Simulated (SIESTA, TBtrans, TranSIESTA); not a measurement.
# point contact of two Cu(111) tips, apexes (Cu and Cu) 2.92 Å apart as built, 3 x 3 cell (relaxed at zero bias, lead layers held): electron transport, part 2 of 2

The experiment to be met: in break junctions of the monovalent metals, Cu among them, the last plateau before tunnelling lies close to 1 G0 and is taken as a one-atom contact (Quantum properties of atomic-sized conductors (review, 2002), arXiv cond-mat/0208239). Which level of theory is enough for the transmission of point contact of two Cu(111) tips, apexes (Cu and Cu) 2.92 Å apart as built, 3 x 3 cell (relaxed at zero bias, lead layers held)? The current runs along the third cell vector; the first and last atoms are layers of the leads.

SIESTA 5.4.2, TBtrans 5.4.2 and TranSIESTA 5.4.2; PBE, numerical atomic orbitals (SZP), PseudoDojo norm-conserving files converted to PSML; other levels are named step by step (the session's first sound run).

So far, transmission at the Fermi level: step 5 (T(E) at 0 V, case PBE, SZP, periodic) 0.691. Also open channels of the lead: step 5 7.31.

In doubt: a PseudoDojo file used here is known to give poor structures and forces (steps 7, 8, 9, 12, 13, 14), which bears on pressures, cells, forces and phonons.

**7. Transmission at zero bias, case basis SZ**

This step: PBE, numerical atomic orbitals (SZ), PseudoDojo norm-conserving files converted to PSML; Hamiltonian of the periodic cell between leads' self-energies (TBtrans 5.4.2).

TBT.fdf

```
TS.Voltage 0 eV
TBT.HS DEV.TSHS
%block TBT.k
  4 0 0 0.0
  0 4 0 0.0
  0 0 1 0.0
%endblock TBT.k
%block TBT.Contour.line
  from -1.02 eV to 1.02 eV
  delta 0.04 eV
  method mid-rule
%endblock TBT.Contour.line
TBT.T.Bulk true
TBT.DOS.Gf true
TBT.T.Eig 5
TBT.Elecs.Eta 0.0001 eV
%include DEV.fdf
```

Launch:

```sh
> OMP_NUM_THREADS=1 mpirun -n 8 tbtrans TBT.fdf > sz.tbt0.out
```

Run time: 4 min. Hardware: 8 MPI ranks of Arm Neoverse N1, shared host; peak memory 0.56 GiB.

One spin. The transmission by energy, zero at the Fermi level:

```
energy (eV)  transmission
     -1.000         0.319
     -0.920         0.322
     -0.800         0.324
     -0.720         0.326
     -0.600         0.327
     -0.520         0.327
     -0.440         0.327
     -0.320         0.329
     -0.280         0.329
     -0.240         0.329
     -0.160         0.328
     -0.040         0.327
      0.000         0.327
      0.040         0.327
      0.160         0.325
      0.240         0.324
      0.320         0.323
      0.440         0.322
      0.520         0.321
      0.600         0.320
      0.720         0.319
      0.800         0.319
      0.920         0.319
      1.000         0.319
```

The conductance is 0.327 G0, 0.50 times that of the case PBE, SZP, periodic. At the Fermi level one eigenchannel carries it, with T = 0.33 (means over the transverse mesh).

**8. The junction at zero bias, case basis DZP**

This step: PBE, numerical atomic orbitals (DZP), PseudoDojo norm-conserving files converted to PSML; periodic run of the junction (SIESTA 5.4.2).

Changed here: basis DZP. A smaller basis is cheaper as a rule and a larger one more complete; the conductance shows what that is worth. The electrode was run again at this level first.

DEV.fdf

```
SystemLabel DEV
NumberOfAtoms 71
NumberOfSpecies 1
%block ChemicalSpeciesLabel
  1 29 Cu
%endblock ChemicalSpeciesLabel
LatticeConstant 1.0 Ang
%block LatticeVectors
  7.721606 0.000000 0.000000
  3.860803 6.687107 0.000000
  0.000000 0.000000 23.725394
%endblock LatticeVectors
AtomicCoordinatesFormat Ang
%block AtomicCoordinatesAndAtomicSpecies
  0.000000 0.000000 1.050777 1
  1.286934 2.229036 1.050777 1
  2.573869 4.458071 1.050777 1
  2.573869 0.000000 1.050777 1
  3.860803 2.229036 1.050777 1
  5.147737 4.458071 1.050777 1
  5.147737 0.000000 1.050777 1
  6.434672 2.229036 1.050777 1
  7.721606 4.458071 1.050777 1
  1.286934 0.743012 3.152332 1
  2.573869 2.972048 3.152332 1
  3.860803 5.201083 3.152332 1
  3.860803 0.743012 3.152332 1
  5.147737 2.972048 3.152332 1
  6.434672 5.201083 3.152332 1
  6.434672 0.743012 3.152332 1
  7.721606 2.972048 3.152332 1
  9.008540 5.201083 3.152332 1
  2.573869 1.486024 5.253887 1
  3.860803 3.715059 5.253887 1
  5.147737 5.944095 5.253887 1
  5.147737 1.486024 5.253887 1
  6.434672 3.715059 5.253887 1
  7.721606 5.944095 5.253887 1
  7.721606 1.486024 5.253887 1
  9.008540 3.715059 5.253887 1
  10.295475 5.944095 5.253887 1
  5.147659 4.404058 7.149948 1
  3.907466 2.255967 7.149956 1
  6.387863 2.255966 7.149950 1
  5.147740 2.972048 9.056282 1
  5.147710 2.972035 12.553180 1
  5.147483 4.399939 14.468432 1
  3.910581 2.257778 14.467975 1
  6.384196 2.257880 14.468431 1
  2.573869 1.486024 16.369952 1
  3.860803 3.715059 16.369952 1
  5.147737 5.944095 16.369952 1
  5.147737 1.486024 16.369952 1
  6.434672 3.715059 16.369952 1
  7.721606 5.944095 16.369952 1
  7.721606 1.486024 16.369952 1
  9.008540 3.715059 16.369952 1
  10.295475 5.944095 16.369952 1
  0.000000 0.000000 18.471507 1
  1.286934 2.229036 18.471507 1
  2.573869 4.458071 18.471507 1
  2.573869 0.000000 18.471507 1
  3.860803 2.229036 18.471507 1
  5.147737 4.458071 18.471507 1
  5.147737 0.000000 18.471507 1
  6.434672 2.229036 18.471507 1
  7.721606 4.458071 18.471507 1
  1.286934 0.743012 20.573062 1
  2.573869 2.972048 20.573062 1
  3.860803 5.201083 20.573062 1
  3.860803 0.743012 20.573062 1
  5.147737 2.972048 20.573062 1
  6.434672 5.201083 20.573062 1
  6.434672 0.743012 20.573062 1
  7.721606 2.972048 20.573062 1
  9.008540 5.201083 20.573062 1
  2.573869 1.486024 22.674617 1
  3.860803 3.715059 22.674617 1
  5.147737 5.944095 22.674617 1
  5.147737 1.486024 22.674617 1
  6.434672 3.715059 22.674617 1
  7.721606 5.944095 22.674617 1
  7.721606 1.486024 22.674617 1
  9.008540 3.715059 22.674617 1
  10.295475 5.944095 22.674617 1
%endblock AtomicCoordinatesAndAtomicSpecies
XC.Functional GGA
XC.Authors PBE
PAO.BasisSize DZP
PAO.EnergyShift 0.01 Ry
PAO.SplitNorm 0.15
Mesh.Cutoff 300 Ry
ElectronicTemperature 300 K
Spin non-polarized
MaxSCFIterations 200
SCF.MustConverge true
SCF.DM.Tolerance 0.0001
SCF.H.Tolerance 0.001 eV
SCF.Mixer.Method Pulay
SCF.Mixer.Weight 0.05
SCF.Mixer.History 10
WriteMullikenPop 1
%block kgrid.MonkhorstPack
  4 0 0 0.0
  0 4 0 0.0
  0 0 2 0.0
%endblock kgrid.MonkhorstPack
%block TS.Elecs
  Left
  Right
%endblock TS.Elecs
%block TS.Elec.Left
  HS ELEC.TSHS
  chemical-potential Left
  semi-inf-direction -A3
  electrode-position 1
  bulk false
  Eta 0.0001 eV
  Out-of-core true
  tbt.Out-of-core false
%endblock TS.Elec.Left
%block TS.Elec.Right
  HS ELEC.TSHS
  chemical-potential Right
  semi-inf-direction +A3
  electrode-position end -1
  bulk false
  Eta 0.0001 eV
  Out-of-core true
  tbt.Out-of-core false
%endblock TS.Elec.Right
%block TS.ChemPots
  Left
  Right
%endblock TS.ChemPots
%block TS.ChemPot.Left
  mu V/2
  contour.eq
    begin
      C-Left
      T-Left
    end
%endblock TS.ChemPot.Left
%block TS.Contour.C-Left
  part circle
  from -130.0 eV + V/2 to -10 kT + V/2
  points 40
  method g-legendre
%endblock TS.Contour.C-Left
%block TS.Contour.T-Left
  part tail
  from prev to inf
  points 10
  method g-fermi
%endblock TS.Contour.T-Left
%block TS.ChemPot.Right
  mu -V/2
  contour.eq
    begin
      C-Right
      T-Right
    end
%endblock TS.ChemPot.Right
%block TS.Contour.C-Right
  part circle
  from -130.0 eV - V/2 to -10 kT - V/2
  points 40
  method g-legendre
%endblock TS.Contour.C-Right
%block TS.Contour.T-Right
  part tail
  from prev to inf
  points 10
  method g-fermi
%endblock TS.Contour.T-Right
TS.Elecs.Neglect.Principal true
TS.Contours.Eq.Pole 2.5 eV
%block TS.Contours.nEq
  neq
%endblock TS.Contours.nEq
%block TS.Contour.nEq.neq
  part line
  from -|V|/2 - 5 kT to |V|/2 + 5 kT
  delta 0.02 eV
  method mid-rule
%endblock TS.Contour.nEq.neq
SaveElectrostaticPotential true
DM.UseSaveDM true
SolutionMethod diagon
TS.HS.Save true
```

Launch:

```sh
> OMP_NUM_THREADS=1 mpirun -n 8 siesta DEV.fdf > dzp.scf0.out
```

The job ended after 32 min (8 MPI ranks; peak memory 2.1 GiB).

The largest force on an atom between the electrode layers is 0.64 eV/Å; atoms there that the relaxation held count too.

**9. T(E) at 0 V, case basis DZP**

This step: PBE, numerical atomic orbitals (DZP), PseudoDojo norm-conserving files converted to PSML; Hamiltonian of the periodic cell between leads' self-energies (TBtrans 5.4.2).

TBT.fdf is that of step 7.

Launch:

```sh
> OMP_NUM_THREADS=1 mpirun -n 8 tbtrans TBT.fdf > dzp.tbt0.out
```

The job ended after 25 min (8 MPI ranks; peak memory 1.3 GiB).

One spin. Transmission against energy, zero at the Fermi level:

```
energy (eV)  transmission
     -1.000         0.294
     -0.920         0.300
     -0.880         0.308
     -0.800         0.350
     -0.720         0.349
     -0.640         0.375
     -0.600         0.408
     -0.520         0.458
     -0.440         0.469
     -0.360         0.506
     -0.320         0.530
     -0.240         0.592
     -0.160         0.673
     -0.120         0.707
     -0.080         0.717
     -0.040         0.622
      0.000         0.536
      0.040         0.507
      0.120         0.498
      0.160         0.502
      0.240         0.516
      0.320         0.533
      0.360         0.543
      0.440         0.562
      0.520         0.581
      0.600         0.601
      0.640         0.611
      0.720         0.630
      0.800         0.646
      0.880         0.595
      0.920         0.589
      1.000         0.593
```

The conductance is 0.562 G0, 14 % under that of the case PBE, SZP, periodic. At the Fermi level one eigenchannel carries it, with T = 0.53 (means over the transverse mesh).

**10. Self-consistent junction, 0 V, case functional LDA**

This step: LDA, numerical atomic orbitals (SZP), PseudoDojo norm-conserving files converted to PSML; periodic run of the junction (SIESTA 5.4.2).

Changed here: functional LDA. The functional moves the levels of the channel against the Fermi level. The electrode was run again at this level first.

Edit DEV.fdf of step 8 so:

```diff
@@ -86,5 +86,5 @@
 %endblock AtomicCoordinatesAndAtomicSpecies
-XC.Functional GGA
-XC.Authors PBE
-PAO.BasisSize DZP
+XC.Functional LDA
+XC.Authors PW92
+PAO.BasisSize SZP
 PAO.EnergyShift 0.01 Ry
```

Launch:

```sh
> OMP_NUM_THREADS=1 mpirun -n 8 siesta DEV.fdf > lda.scf0.out
```

Elapsed: 14 min, on 8 MPI ranks; peak memory 1.8 GiB.

The largest force on an atom between the electrode layers is 0.83 eV/Å; atoms there that the relaxation held count too.

**11. Transmission at zero bias, case functional LDA**

This step: LDA, numerical atomic orbitals (SZP), PseudoDojo norm-conserving files converted to PSML; Hamiltonian of the periodic cell between leads' self-energies (TBtrans 5.4.2).

TBT.fdf is that of step 9.

Launch:

```sh
> OMP_NUM_THREADS=1 mpirun -n 8 tbtrans TBT.fdf > lda.tbt0.out
```

Wall time 8.5 min (8 MPI ranks); peak memory 0.81 GiB.

One spin. The transmission by energy, zero at the Fermi level:

energy (eV), transmission and a bar from the least value:
```
   -1.000      0.256 
   -0.960      0.263 
   -0.880      0.279 #
   -0.840      0.288 ##
   -0.800      0.297 ###
   -0.720      0.321 ####
   -0.680      0.362 #######
   -0.640      0.365 #######
   -0.560      0.364 #######
   -0.520      0.391 #########
   -0.440      0.453 #############
   -0.400      0.451 ############
   -0.360      0.462 #############
   -0.280      0.507 ################
   -0.240      0.538 ##################
   -0.200      0.569 ####################
   -0.120      0.632 ########################
   -0.080      0.665 ##########################
   -0.040      0.702 #############################
    0.000      0.723 ##############################
    0.040      0.589 #####################
    0.080      0.515 #################
    0.120      0.493 ###############
    0.200      0.489 ###############
    0.240      0.493 ###############
    0.280      0.500 ################
    0.360      0.517 #################
    0.400      0.526 #################
    0.440      0.536 ##################
    0.520      0.557 ###################
    0.560      0.567 ####################
    0.640      0.589 #####################
    0.680      0.599 ######################
    0.720      0.610 #######################
    0.800      0.630 ########################
    0.840      0.639 #########################
    0.880      0.646 #########################
    0.960      0.603 ######################
    1.000      0.600 ######################
```

The conductance is 0.660 G0, 1.3 % over that of the case PBE, SZP, periodic. At the Fermi level one eigenchannel carries it, with T = 0.72 (means over the transverse mesh).

**12. Transmission at zero bias, case transverse k mesh 1×1**

This step: PBE, numerical atomic orbitals (SZP), PseudoDojo norm-conserving files converted to PSML; Hamiltonian of the periodic cell between leads' self-energies (TBtrans 5.4.2).

Changed here: transverse k mesh 1×1. Tunnelling and scattering vary across the zone, so the transverse mesh is tested.

Edit TBT.fdf of step 11 so:

```diff
@@ -3,4 +3,4 @@
 %block TBT.k
-  4 0 0 0.0
-  0 4 0 0.0
+  1 0 0 0.0
+  0 1 0 0.0
   0 0 1 0.0
```

Launch:

```sh
> OMP_NUM_THREADS=1 mpirun -n 8 tbtrans TBT.fdf > gamma.tbt0.out
```

The job ended after 51 s (8 MPI ranks; peak memory 0.81 GiB).

One spin. Table of transmission by energy, zero at the Fermi level:

energy (eV), transmission and a bar from the least value:
```
   -1.000      0.272 #####
   -0.920      0.287 #####
   -0.880      0.291 #####
   -0.800      0.223 ###
   -0.720      0.518 #############
   -0.680      0.989 ##############################
   -0.640      0.363 ########
   -0.600      0.196 ##
   -0.520      0.538 ##############
   -0.480      0.999 ##############################
   -0.440      0.686 ###################
   -0.360      0.281 #####
   -0.320      0.221 ###
   -0.240      0.167 #
   -0.160      0.147 
   -0.120      0.141 
   -0.040      0.137 
    0.000      0.137 
    0.040      0.137 
    0.120      0.141 
    0.160      0.144 
    0.240      0.153 #
    0.320      0.164 #
    0.360      0.171 #
    0.440      0.187 ##
    0.520      0.208 ##
    0.600      0.232 ###
    0.640      0.247 ####
    0.720      0.280 #####
    0.800      0.320 ######
    0.880      0.368 ########
    0.920      0.395 #########
    1.000      0.458 ###########
```

The conductance is 0.137 G0, 0.21 times that of the case PBE, SZP, periodic. The largest eigenchannels at the Fermi level pass 0.13, 0.0014 and 0.0014.

**13. Self-consistent junction, 0 V**

This step: PBE, numerical atomic orbitals (SZP), PseudoDojo norm-conserving files converted to PSML; open system by non-equilibrium Green functions (TranSIESTA 5.4.2).

Changed here: open boundaries. A periodic run needs no contour and no self-energies in its cycle; at zero bias it agrees with the open one where the leads screen well.

Edit DEV.fdf of step 10 so:

```diff
@@ -86,4 +86,4 @@
 %endblock AtomicCoordinatesAndAtomicSpecies
-XC.Functional LDA
-XC.Authors PW92
+XC.Functional GGA
+XC.Authors PBE
 PAO.BasisSize SZP
@@ -96,4 +96,6 @@
 SCF.MustConverge true
-SCF.DM.Tolerance 0.0001
-SCF.H.Tolerance 0.001 eV
+SCF.DM.Tolerance 0.002
+SCF.H.Tolerance 0.03 eV
+TS.SCF.DM.Tolerance 0.0001
+TS.SCF.H.Tolerance 2.205e-04 Ry
 SCF.Mixer.Method Pulay
@@ -188,3 +190,5 @@
 DM.UseSaveDM true
-SolutionMethod diagon
-TS.HS.Save true
+SolutionMethod transiesta
+TS.Voltage 0 eV
+TS.SCF.dQ.Converge false
+TS.Contours.nEq.Eta 0.005 eV
```

Launch:

```sh
> OMP_NUM_THREADS=1 mpirun -n 8 siesta DEV.fdf > open.scf0.out
```

The job ended after 25 min (8 MPI ranks; peak memory 2.1 GiB).

The run finished with changed settings (negf = true); it serves as a test.

The cycle met its tolerances with 0.87 electrons too many, so this case is not a sound solution and its transmission is not used. The charge balance is the check that shows it.

**14. T(E) at 0 V**

This step: PBE, numerical atomic orbitals (SZP), PseudoDojo norm-conserving files converted to PSML; open system by non-equilibrium Green functions (TBtrans 5.4.2).

Edit TBT.fdf of step 12 so:

```diff
@@ -1,6 +1,5 @@
 TS.Voltage 0 eV
-TBT.HS DEV.TSHS
 %block TBT.k
-  1 0 0 0.0
-  0 1 0 0.0
+  4 0 0 0.0
+  0 4 0 0.0
   0 0 1 0.0
```

Launch:

```sh
> OMP_NUM_THREADS=1 mpirun -n 8 tbtrans TBT.fdf > open.tbt0.out
```

Run time: 8.4 min. Hardware: 8 MPI ranks; peak memory 0.82 GiB.

The run finished with changed settings (negf = true); it serves as a test.

The cycle met its tolerances with 0.87 electrons too many, so this case is not a sound solution and its transmission is not used. The charge balance is the check that shows it.

Side by side:

```
                       quantity  this run  sound run  difference
transmission at the Fermi level   0.62451    0.69083     -0.0663
               conductance (G₀)   0.63861    0.65157     -0.0130
```

One result that differs is the transmission at the Fermi level, 0.625 against 0.691.

**15. Levels compared**

This step: transmission of one junction over levels of basis, functional and code, with cost (SIESTA post-processed).

The levels are set side by side. They share one geometry, unless a row names other leads, so they differ by the settings that each row names.

Times from shared hosts; unsound rungs are left out. Ladder, by row:

```
                level  program  T at E_F, sum over listed spins  conductance (G0)  r.m.s. of T(E) from the first row  core-minutes, all zero-bias steps
   PBE, SZP, periodic  TBtrans                           0.6908            0.6516                                  0                              195.7
             basis SZ  TBtrans                           0.3271            0.3271                             0.2253                              74.44
            basis DZP  TBtrans                            0.536            0.5616                            0.03713                              486.5
       functional LDA  TBtrans                           0.7235              0.66                            0.01861                              191.2
transverse k mesh 1×1  TBtrans                           0.1365            0.1373                             0.3356                              141.6
```

1e-10 stands for smaller values and for energies where a level's lead has no channel. Table of transmission by energy, zero at the Fermi level:

```
energy (eV)  PBE, SZP, periodic  basis SZ  basis DZP  functional LDA  transverse k mesh 1×1
     -1.000               0.272     0.319      0.294           0.256                  0.272
     -0.840               0.302     0.324      0.320           0.288                  0.284
     -0.720               0.347     0.326      0.349           0.321                  0.518
     -0.560               0.383     0.327      0.451           0.364                  0.243
     -0.440               0.466     0.327      0.469           0.453                  0.686
     -0.280               0.529     0.329      0.559           0.507                  0.187
     -0.160               0.626     0.328      0.673           0.600                  0.147
     -0.040               0.727     0.327      0.622           0.702                  0.137
      0.000               0.691     0.327      0.536           0.723                  0.137
      0.160               0.501     0.325      0.502           0.487                  0.144
      0.280               0.516     0.324      0.525           0.500                  0.158
      0.440               0.552     0.322      0.562           0.536                  0.187
      0.560               0.583     0.321      0.591           0.567                  0.219
      0.720               0.625     0.319      0.630           0.610                  0.280
      0.840               0.653     0.319      0.641           0.639                  0.343
      0.880               0.658     0.319      0.595           0.646                  0.368
      1.000               0.610     0.319      0.593           0.600                  0.458
```

**16. What came out**

```
conductance, PBE, SZP, periodic                                                      : 0.652 G₀
conductance, basis SZ                                                                : 0.327 G₀
conductance, basis DZP                                                               : 0.562 G₀
conductance, functional LDA                                                          : 0.660 G₀
conductance, transverse k mesh 1×1                                                   : 0.137 G₀
largest force component left on a free atom in the relaxation shown, at its settings : 0.0281 eV/Å
```

**Reading.** With T(E) at one k-point, a test of sampling and no level, the conductance is 0.137 G0. The conductance is 0.562 G0 by basis DZP and spans 0.327 (basis SZ) to 0.660 G0 (functional LDA) over the 4 levels of the ladder counted here; side tests aren't counted. So the choice decides the result. Against the experiment, the case PBE, SZP, periodic gives 0.652 G0, which is lower; 0 of the 5 cases fall between 0.9 and 1.05 G0. A histogram averages over many geometries, of which this is one. Among rungs that give a conductance the cost spans 74 to 487 core-minutes on shared hosts, where costs within about 30 % count as alike and the number of cycles enters too; among the ladder's rungs the cheapest within 10 % of the conductance by PBE, SZP, periodic is functional LDA or PBE, SZP, periodic, a match at the Fermi level that need not hold over the whole curve. The lower face lies in the electrode layer itself, so the junction's own Hamiltonian is kept there and the leads enter by their self-energies alone. In the case functional LDA T(E) doesn't run one way near the Fermi level; it lies from 0.51 to 0.72 within 0.08 eV. T(E) is not on one transverse mesh throughout (4×4 and 1×1), so differences between cases hold the meshes' errors too. After the relaxation the apexes stand 3.50 Å apart. Of the session's 20 records, 6 are not shown: repeated electrode runs and relaxations, cycles of the same form as earlier ones, some side tests of settings, or summaries that rest on unsound runs.

[Logs are printed without paths, hosts, clocks, repeated set-up lines and the standing remarks that a program may print on its own settings, such as how far it seeks lower states.]

[Hosts, paths, dates, database ids (printed as entryN), source tags and the programs' standing remarks are cut or masked in the printed files.]
